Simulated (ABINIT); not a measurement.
# AlCl3 (C2/m): a self-consistent loop beyond G0W0, cycle by cycle

How far does self-consistency move the gap of AlCl3 (C2/m)?

Main program and level: ABINIT 10.8.3; PBEsol and many-body steps on it, plane waves.

### 1. The starting structure

The structure is monoclinic, space group C2/m (No. 12). Conventional cell: a = 5.914 Å, b = 10.234 Å, c = 6.148 Å, α = 90.00°, β = 108.25°, γ = 90.00°. Nearest to Al lie 6 Cl at 2.31 Å. Nearest to Cl lie 2 Al at 2.31 Å. Nearest to Cl lie 2 Al at 2.31 Å. Farther neighbours and most contacts between anions are not listed.

The cell and positions come from the Crystallography Open Database and are kept as given unless a step says otherwise.

### 2. Empty states on the mesh, 2×2×2 mesh, 261 bands

This step: ABINIT 10.8.3; DFT, PBEsol, plane waves, norm-conserving pseudopotentials.

The sums over transitions need many empty states on a uniform mesh; this step solves for them.

Contents of run.abi:

```
acell 3*1.0 Angstrom
rprim 
  2.957000000000 -5.117000000000 0.000000000000
  2.957000000000 5.117000000000 0.000000000000
  -1.925331082300 0.000000000000 5.838750227900
ntypat 2
znucl 13 17
natom 8
typat 1 1 2 2 2 2 2 2
xred 
  0.833800000000 0.166200000000 0.000000000000
  0.166200000000 0.833800000000 0.000000000000
  0.069510000000 0.426890000000 0.775200000000
  0.573110000000 0.930490000000 0.224800000000
  0.930490000000 0.573110000000 0.224800000000
  0.426890000000 0.069510000000 0.775200000000
  0.214700000000 0.214700000000 0.226300000000
  0.785300000000 0.785300000000 0.773700000000
pp_dirpath "pseudos"
pseudos "Al.upf, Cl.upf"
ecut 25
ngkpt 2 2 2
nshiftk 1
shiftk 0 0 0
kptopt 1
chksymbreak 0
iscf -2
irdden 1
istwfk *1
nband 261
nbdbuf 22
tolwfr 1e-09
nstep 60
prtvol 0
indata_prefix "in"
outdata_prefix "out"
tmpdata_prefix "tmp"
```

On the command line:

```sh
$ OMP_NUM_THREADS=1 mpirun -n 6 abinit run.abi > log
```

Numbers of over 12 decimals in the logs are rounded to 6 here.

The program printed:

```text
.Version 10.8.3 of ABINIT. v10.8.2 released Aug 2026.

 Symmetries : space group C2/m (# 12); Bravais mC (1-face-center monocl.)
[... echo of the input left out ...]
== DATASET  1 ==================================================================
-   mpi_nproc: 6, omp_nthreads: 1 (-1 if OMP is not activated)

--- !DatasetInfo
iteration_state: {dtset: 1, }
dimensions: {natom: 8, nkpt: 6, mband: 261, nsppol: 1, nspinor: 1, nspden: 1, mpw: 7136, }
cutoff_energies: {ecut:  25.0, pawecutdg:  -1.0, }
[...]
2.30596    2.31054    2.32646    2.33024    2.33360    2.33438    2.33878    2.33971
   2.34032    2.34456    2.35511    2.36489    2.37096    2.37373    2.37731    2.38171
   2.39374    2.40289    2.40777    2.42639    2.45395
 prteigrs : prtvol=0 or 1, do not print more k-points.

== END DATASET(S) ==============================================================
================================================================================

 -outvars: echo values of variables after computation  --------
            nband         261
             nkpt           6
          spgroup          12
 [... the other variables as echoed above ...]

 Calculation completed.
```

Wall time 2.4 min (6 MPI ranks of Arm Neoverse V2, shared host); peak memory 0.76 GiB.

Numbers from this step:

| Quantity | Value |
| --- | --- |
| gap | 5.152 eV |
| k of the valence top | 0.5, 0.5, 0 |
| k of the conduction bottom | 0.5, 0, 0.5 |
| least direct gap | 5.229 eV |
| k points computed | 6 |
| lowest point of the top converged band, above the valence top | 60.4713 eV |

On this mesh the gap is 5.152 eV.

The density comes from a self-consistent run that is not shown.

### 3. Screening, 2×2×2 mesh, 239 bands, screening to 130.6 eV

The RPA dielectric matrix is built and inverted for each q.

This step: RPA screening on PBEsol, plane waves, norm-conserving pseudopotentials.

run.abi: that of step 2 with these lines changed.

```diff
@@ -26,10 +26,11 @@
 chksymbreak 0
-iscf -2
-irdden 1
 istwfk *1
-nband 261
-nbdbuf 22
-tolwfr 1e-09
-nstep 60
-prtvol 0
+occopt 1
+irdwfk 1
+optdriver 3
+nband 239
+ecuteps 4.8
+inclvkb 2
+awtr 1
+symchi 1
 indata_prefix "in"
```

On the command line:

```sh
$ OMP_NUM_THREADS=1 mpirun -n 8 abinit run.abi > log
```

The program printed:

```text
.Version 10.8.3 of ABINIT. v10.8.2 released Aug 2026.

 Symmetries : space group C2/m (# 12); Bravais mC (1-face-center monocl.)
[... echo of the input left out ...]
== DATASET  1 ==================================================================
-   mpi_nproc: 8, omp_nthreads: 1 (-1 if OMP is not activated)

--- !DatasetInfo
iteration_state: {dtset: 1, }
dimensions: {natom: 8, nkpt: 6, mband: 239, nsppol: 1, nspinor: 1, nspden: 1, mpw: 7136, }
cutoff_energies: {ecut:  25.0, pawecutdg:  -1.0, }
electrons: {nelect:   4.80000000E+01, charge:   0.00000000E+00, occopt:   1.00000000E+00, tsmear:   1.00000000E-02, }

 SCREENING: Calculation of the susceptibility and dielectric matrices

 Based on a program developped by R.W. Godby, V. Olevano, G. Onida, and L. Reining.
 Incorporated in ABINIT by V. Olevano, G.-M. Rignanese, and M. Torrent.
.Using double precision arithmetic ; gwpc =  8

[... cell and pseudopotentials left out ...]
--------------------------------------------------------------------------------

 ==== K-mesh for the wavefunctions ====
 Number of points in the irreducible wedge :     6
[... list of points left out ...]
 Together with  4 symmetry operations and time-reversal symmetry
 yields     8 points in the full Brillouin Zone.

 ==== Q-mesh for the screening function ====
 Number of points in the irreducible wedge :     6
[... list of points left out ...]
 Together with  4 symmetry operations and time-reversal symmetry
 yields     8 points in the full Brillouin Zone.

 setmesh: FFT mesh size selected  =    32x   32x   36
          total number of points  =        36864

 vcoul_init : cutoff-mode = AUXILIARY_FUNCTION
 q-points for optical limit:   1
     1)      0.000010    0.000020    0.000030

- screening: taking advantage of time-reversal symmetry
- Maximum band index for partially occupied states nbvw = 24
- Remaining bands to be divided among processors   nbcw = 215
- Number of bands treated by each node ~26

 Number of electrons calculated from density =   48.0000; Expected =   48.0000
 average of density, n =  0.040256
 r_s =    1.8101
 omega_plasma =   19.3539 [eV]

 calculating chi0 at frequencies [eV] :
  1    0.000000E+00    0.000000E+00
  2    0.000000E+00    1.935395E+01

--------------------------------------------------------------------------------
  q-point number  1        q = ( 0.000000, 0.000000, 0.000000) [r.l.u.]
--------------------------------------------------------------------------------
[... chi0 elements left out ...]
 For q-point:  0.000010 0.000020 0.000030
  dielectric constant =   2.9120
  dielectric constant without local fields =   3.6664

  Average fulfillment of the sum rule on Im[epsilon] for q-point    1 :     72.41  [%]
[... wings left out ...]
  q-point number  2        q = ( 0.500000, 0.000000, 0.000000) [r.l.u.]
--------------------------------------------------------------------------------
[... chi0 elements left out ...]
  Average fulfillment of the sum rule on Im[epsilon] for q-point    2 :     75.42  [%]

 [... 4 further q-points ...]
```

The job ended after 94 s (8 MPI ranks; peak memory 2.7 GiB).

Numbers from this step:

* ε∞ with local fields, on this mesh, along the program's q direction: 2.912
* the same without local fields: 3.666
* plasma frequency: 19.35 eV
* plane waves in the screening matrix: 607

Local fields lower ε∞ by 21 %. On a Γ-centred mesh this coarse the value itself is usually too large, while a short band sum pulls it down.

### 4. G0W0

The self-energy is evaluated for the states that the input lists, and the levels follow from it, in one-shot runs by the linearised quasiparticle equation.

This step: G0W0 on PBEsol, plane waves, norm-conserving pseudopotentials.

run.abi: that of step 3 with these lines changed.

```diff
@@ -29,8 +29,19 @@
 irdwfk 1
-optdriver 3
+optdriver 4
 nband 239
+gwcalctyp 0
+ecutsigx 25
+symsigma 1
+nkptgw 3
+kptgw 
+  0.5000000000 0.5000000000 0.0000000000
+  0.5000000000 0.0000000000 0.5000000000
+  0.0000000000 0.0000000000 0.0000000000
+bdgw 
+  23 26
+  23 26
+  23 26
 ecuteps 4.8
-inclvkb 2
-awtr 1
-symchi 1
+irdscr 1
+ppmodel 1
 indata_prefix "in"
```

The program printed:

```text
.Version 10.8.3 of ABINIT. v10.8.2 released Aug 2026.

 Symmetries : space group C2/m (# 12); Bravais mC (1-face-center monocl.)
[... echo of the input left out ...]
== DATASET  1 ==================================================================
-   mpi_nproc: 8, omp_nthreads: 1 (-1 if OMP is not activated)

--- !DatasetInfo
iteration_state: {dtset: 1, }
dimensions: {natom: 8, nkpt: 6, mband: 239, nsppol: 1, nspinor: 1, nspden: 1, mpw: 7136, }
cutoff_energies: {ecut:  25.0, pawecutdg:  -1.0, }
electrons: {nelect:   4.80000000E+01, charge:   0.00000000E+00, occopt:   1.00000000E+00, tsmear:   1.00000000E-02, }

 SIGMA: Calculation of the GW corrections

 Based on a program developped by R.W. Godby, V. Olevano, G. Onida, and L. Reining.
 Incorporated in ABINIT by V. Olevano, G.-M. Rignanese, and M. Torrent.
.Using double precision arithmetic ; gwpc =  8

[... cell and pseudopotentials left out ...]
--------------------------------------------------------------------------------

 ==== K-mesh for the wavefunctions ====
 Number of points in the irreducible wedge :     6
[... list of points left out ...]
 Together with  4 symmetry operations and time-reversal symmetry
 yields     8 points in the full Brillouin Zone.

 ==== Q-mesh for screening function ====
 Number of points in the irreducible wedge :     6
[... list of points left out ...]
 Together with  4 symmetry operations and time-reversal symmetry
 yields     8 points in the full Brillouin Zone.

 vcoul_init : cutoff-mode = AUXILIARY_FUNCTION
 q-points for optical limit:   1
     1)      0.000010    0.000020    0.000030
 setmesh: FFT mesh size selected  =    45x   45x   50
          total number of points  =       101250

 Number of electrons calculated from density =   48.0000; Expected =   48.0000
 average of density, n =  0.040256
 r_s =    1.8101
 omega_plasma =   19.3539 [eV]

 === KS Band Gaps ===
  >>>> For spin  1
   Minimum direct gap =   5.2294 [eV], located at k-point      :   0.5000  0.5000  0.0000
   Fundamental gap    =   5.1514 [eV], Top of valence bands at :   0.5000  0.5000  0.0000
                                       Bottom of conduction at :   0.5000  0.0000  0.5000
 SIGMA fundamental parameters:
 PLASMON POLE MODEL  1
 number of plane-waves for SigmaX                 7133
 number of plane-waves for SigmaC and W            607
 number of plane-waves for wavefunctions          7133
 number of bands                                   239
 number of independent spin polarizations            1
 number of spinorial components                      1
 number of k-points in IBZ                           6
 number of q-points in IBZ                           6
 number of symmetry operations                       4
 number of k-points in BZ                            8
 number of q-points in BZ                            8
 number of frequencies for dSigma/dE                 9
 frequency step for dSigma/dE [eV]                0.25
 number of omega for Sigma on real axis              0
 max omega for Sigma on real axis  [eV]           0.00
 zcut for avoiding poles [eV]                     0.10

 EPSILON^-1 parameters (SCR file):
 dimension of the eps^-1 matrix on file            607
 dimension of the eps^-1 matrix used               607
 number of plane-waves for wavefunctions          7133
 number of bands                                   239
 number of q-points in IBZ                           6
 number of frequencies                               2
 number of real frequencies                          1
 number of imag frequencies                          1

 matrix elements of self-energy operator (all in [eV])

 Perturbative Calculation

--- !SelfEnergy_ee
iteration_state: {dtset: 1, }
kpoint     : [   0.500,    0.500,    0.000, ]
spin       : 1
KS_gap     :    5.229
QP_gap     :    7.919
Delta_QP_KS:    2.690
data: !SigmaeeData |
     Band     E0 <VxcDFT>   SigX SigC(E0)      Z dSigC/dE  Sig(E)    E-E0       E
       23   0.539 -14.505 -18.603   2.386   0.806  -0.240 -15.886  -1.381  -0.842
       24   0.897 -14.768 -18.800   2.368   0.807  -0.240 -16.111  -1.343  -0.446
       25   6.126 -10.787  -6.132  -3.049   0.838  -0.193  -9.440   1.346   7.473
       26   6.995 -11.841  -6.774  -3.290   0.829  -0.206 -10.367   1.474   8.468

--- !SelfEnergy_ee
iteration_state: {dtset: 1, }
kpoint     : [   0.500,    0.000,    0.500, ]
spin       : 1
KS_gap     :    5.340
QP_gap     :    8.044
Delta_QP_KS:    2.704
data: !SigmaeeData |
     Band     E0 <VxcDFT>   SigX SigC(E0)      Z dSigC/dE  Sig(E)    E-E0       E
       23   0.539 -14.343 -18.529   2.441   0.806  -0.241 -15.749  -1.406  -0.866
       24   0.708 -14.606 -18.668   2.377   0.807  -0.239 -15.966  -1.360  -0.652
[...]
--- !SelfEnergy_ee
iteration_state: {dtset: 1, }
kpoint     : [   0.000,    0.000,    0.000, ]
spin       : 1
KS_gap     :    5.552
QP_gap     :    8.109
Delta_QP_KS:    2.557
data: !SigmaeeData |
     Band     E0 <VxcDFT>   SigX SigC(E0)      Z dSigC/dE  Sig(E)    E-E0       E
[...]
24   0.710 -14.700 -18.689   2.332   0.807  -0.239 -16.037  -1.337  -0.627
       25   6.262 -10.660  -5.908  -3.300   0.840  -0.191  -9.441   1.220   7.482
       26   6.389 -11.203  -6.350  -3.128   0.835  -0.198  -9.763   1.440   7.829

== END DATASET(S) ==============================================================
================================================================================

 -outvars: echo values of variables after computation  --------
           etotal      0.0000000000E+00
            nband         239
             nkpt           6
          spgroup          12
 [... the other variables as echoed above ...]

 Calculation completed.
```

Elapsed: 41 s, on 8 MPI ranks; peak memory 2.7 GiB; 5.3 min of CPU time.

Numbers from this step:

- G0W0 gap on the points computed: 7.838 eV
- starting gap on the mesh: 5.152 eV
- k of the valence top: 0.5, 0.5, 0
- k of the conduction bottom: 0.5, 0, 0.5
- Z at the valence top: 0.807
- Z at the conduction bottom: 0.839
- least direct G0W0 gap on the computed points: 7.919 eV

The gap on the mesh goes from 5.15 eV to 7.84 eV, a correction of +2.69 eV.

### 5. evGW0, cycle 1

This step: evGW0 on PBEsol, plane waves, norm-conserving pseudopotentials.

run.abi: that of step 4 with these lines changed.

```diff
@@ -31,14 +31,20 @@
 nband 239
-gwcalctyp 0
+gwcalctyp 10
 ecutsigx 25
 symsigma 1
-nkptgw 3
+nkptgw 6
 kptgw 
+  0.0000000000 0.0000000000 0.0000000000
+  0.5000000000 0.0000000000 0.0000000000
   0.5000000000 0.5000000000 0.0000000000
+  0.0000000000 0.0000000000 0.5000000000
   0.5000000000 0.0000000000 0.5000000000
-  0.0000000000 0.0000000000 0.0000000000
+  0.5000000000 0.5000000000 0.5000000000
 bdgw 
-  23 26
-  23 26
-  23 26
+  7 32
+  7 32
+  7 32
+  7 32
+  7 32
+  7 32
 ecuteps 4.8
```

The program printed:

```text
.Version 10.8.3 of ABINIT. v10.8.2 released Aug 2026.

 Symmetries : space group C2/m (# 12); Bravais mC (1-face-center monocl.)
[... echo of the input left out ...]
== DATASET  1 ==================================================================
-   mpi_nproc: 8, omp_nthreads: 1 (-1 if OMP is not activated)

--- !DatasetInfo
iteration_state: {dtset: 1, }
dimensions: {natom: 8, nkpt: 6, mband: 239, nsppol: 1, nspinor: 1, nspden: 1, mpw: 7136, }
cutoff_energies: {ecut:  25.0, pawecutdg:  -1.0, }
electrons: {nelect:   4.80000000E+01, charge:   0.00000000E+00, occopt:   1.00000000E+00, tsmear:   1.00000000E-02, }

 SIGMA: Calculation of the GW corrections

 Based on a program developped by R.W. Godby, V. Olevano, G. Onida, and L. Reining.
 Incorporated in ABINIT by V. Olevano, G.-M. Rignanese, and M. Torrent.
.Using double precision arithmetic ; gwpc =  8

[... cell and pseudopotentials left out ...]
--------------------------------------------------------------------------------

 ==== K-mesh for the wavefunctions ====
 Number of points in the irreducible wedge :     6
[... list of points left out ...]
 Together with  4 symmetry operations and time-reversal symmetry
 yields     8 points in the full Brillouin Zone.

 ==== Q-mesh for screening function ====
 Number of points in the irreducible wedge :     6
[... list of points left out ...]
 Together with  4 symmetry operations and time-reversal symmetry
 yields     8 points in the full Brillouin Zone.

 vcoul_init : cutoff-mode = AUXILIARY_FUNCTION
 q-points for optical limit:   1
     1)      0.000010    0.000020    0.000030
 setmesh: FFT mesh size selected  =    45x   45x   50
          total number of points  =       101250

 Number of electrons calculated from density =   48.0000; Expected =   48.0000
[...]
KS_gap     :    5.340
QP_gap     :    8.044
Delta_QP_KS:    2.704
data: !SigmaeeData |
     Band     E_DFT   <VxcDFT>   E(N-1)  <Hhartree>   SigX  SigC[E(N-1)]    Z     dSigC/dE  Sig[E(N)]  DeltaE  E(N)_pert E(N)_diago
[...]
--- !SelfEnergy_ee
iteration_state: {dtset: 1, }
kpoint     : [   0.500,    0.500,    0.500, ]
spin       : 1
KS_gap     :    5.846
QP_gap     :    8.654
Delta_QP_KS:    2.807
data: !SigmaeeData |
     Band     E_DFT   <VxcDFT>   E(N-1)  <Hhartree>   SigX  SigC[E(N-1)]    Z     dSigC/dE  Sig[E(N)]  DeltaE  E(N)_pert E(N)_diago
[...]
31     9.644   -10.848     9.644    20.491    -5.394    -3.632     0.832    -0.202    -9.332     1.516    11.159    11.465
       32     9.882   -10.179     9.882    20.061    -4.861    -3.484     0.843    -0.186    -8.633     1.546    11.428    11.716

 New Fermi energy :        1.264604E-01 Ha ,    3.441162E+00 eV

 === QP Band Gaps ===
  >>>> For spin  1
   Minimum direct gap =   8.5006 [eV], located at k-point      :   0.5000  0.5000  0.0000
   Fundamental gap    =   8.4191 [eV], Top of valence bands at :   0.5000  0.5000  0.0000
                                       Bottom of conduction at :   0.5000  0.0000  0.5000

 writing QP data on file : out_QPS

 Convergence of QP corrections
 >>>>> For spin  1 <<<<<
.  kptgw no:  1; Maximum DeltaE = (  -1.337  -0.000) for band index: 24
.  kptgw no:  2; Maximum DeltaE = (   1.348   0.000) for band index:  3
.  kptgw no:  3; Maximum DeltaE = (   1.244  -0.000) for band index:  3
.  kptgw no:  4; Maximum DeltaE = (  -1.319   0.000) for band index: 24
.  kptgw no:  5; Maximum DeltaE = (   1.358  -0.000) for band index:  3
.  kptgw no:  6; Maximum DeltaE = (   1.472  -0.000) for band index: 26

== END DATASET(S) ==============================================================
================================================================================

 -outvars: echo values of variables after computation  --------
           etotal      0.0000000000E+00
            nband         239
             nkpt           6
          spgroup          12
 [... the other variables as echoed above ...]

 Calculation completed.
```

The job ended after 9.2 min (8 MPI ranks; peak memory 5 GiB; 69 min of CPU time).

This step gave:

```yaml
quasiparticle_gap_on_the_mesh: 8.419 eV
gap_of_the_density_functional_on_the_mesh: 5.152 eV
k_of_the_valence_top: 0.5, 0.5, 0
k_of_the_conduction_bottom: 0.5, 0, 0.5
z_at_the_valence_top: 0.807
z_at_the_conduction_bottom: 0.839
least_direct_quasiparticle_gap_on_the_computed_points: 8.5 eV
```

Against G0W0 in ABINIT (2×2×2 mesh, 239 bands, screening to 130.6 eV, Godby-Needs plasmon pole), the gap moves by +0.581 eV. This first cycle still uses the starting levels; it takes the full correction, at all points of the mesh, and its linearised value is 7.838 eV.

### 6. evGW0, cycle 2

The corrected levels of the last cycle go back in.

run.abi: that of step 5 with these lines changed.

```diff
@@ -52,2 +52,3 @@
 ppmodel 1
+irdqps 1
 indata_prefix "in"
```

The program printed:

```text
.Version 10.8.3 of ABINIT. v10.8.2 released Aug 2026.

 Symmetries : space group C2/m (# 12); Bravais mC (1-face-center monocl.)
[... echo of the input left out ...]
== DATASET  1 ==================================================================
-   mpi_nproc: 8, omp_nthreads: 1 (-1 if OMP is not activated)

--- !DatasetInfo
iteration_state: {dtset: 1, }
dimensions: {natom: 8, nkpt: 6, mband: 239, nsppol: 1, nspinor: 1, nspden: 1, mpw: 7136, }
cutoff_energies: {ecut:  25.0, pawecutdg:  -1.0, }
[...]
.  kptgw no:  4; Maximum DeltaE = (   0.083   0.000) for band index: 24
.  kptgw no:  5; Maximum DeltaE = (  -0.181   0.000) for band index: 26
.  kptgw no:  6; Maximum DeltaE = (  -0.182  -0.000) for band index: 26

== END DATASET(S) ==============================================================
================================================================================

 -outvars: echo values of variables after computation  --------
           etotal      0.0000000000E+00
            nband         239
             nkpt           6
          spgroup          12
 [... the other variables as echoed above ...]

 Calculation completed.
```

Run time: 9.3 min. Hardware: 8 MPI ranks; peak memory 5 GiB.

This step gave:

* quasiparticle gap on the mesh: 8.134 eV
* gap of the density functional on the mesh: 5.152 eV
* k of the valence top: 0.5, 0.5, 0
* k of the conduction bottom: 0.5, 0, 0.5
* least direct quasiparticle gap on the computed points: 8.212 eV

Against the cycle before, the gap moves by −0.285 eV.

[end of part 1 of 2]

[Paths, hosts, dates, memory and timing lines, banners, echoed tables and standing remarks are left out of the program output.]

[Logs are printed without paths, hosts, clocks, repeated set-up lines and the standing remarks that a program may print on its own settings, such as how far it seeks lower states.]

[Runs of the session that timed out or met a known fault of the program may be left out.]

[Hosts, paths, dates, database ids (printed as entryN), source tags and the programs' standing remarks are cut or masked in the printed files.]

[G0W0 gaps are taken among the corrected bands and points alone; a level outside them can change the order at an edge.]

[Where the unnamed code stands beside ABINIT at settings called matched, ABINIT's density can come from a denser mesh and the files from another edition; pairs whose starting gaps differed by over 0.03 eV were left out, so agreement reads better than it is.]
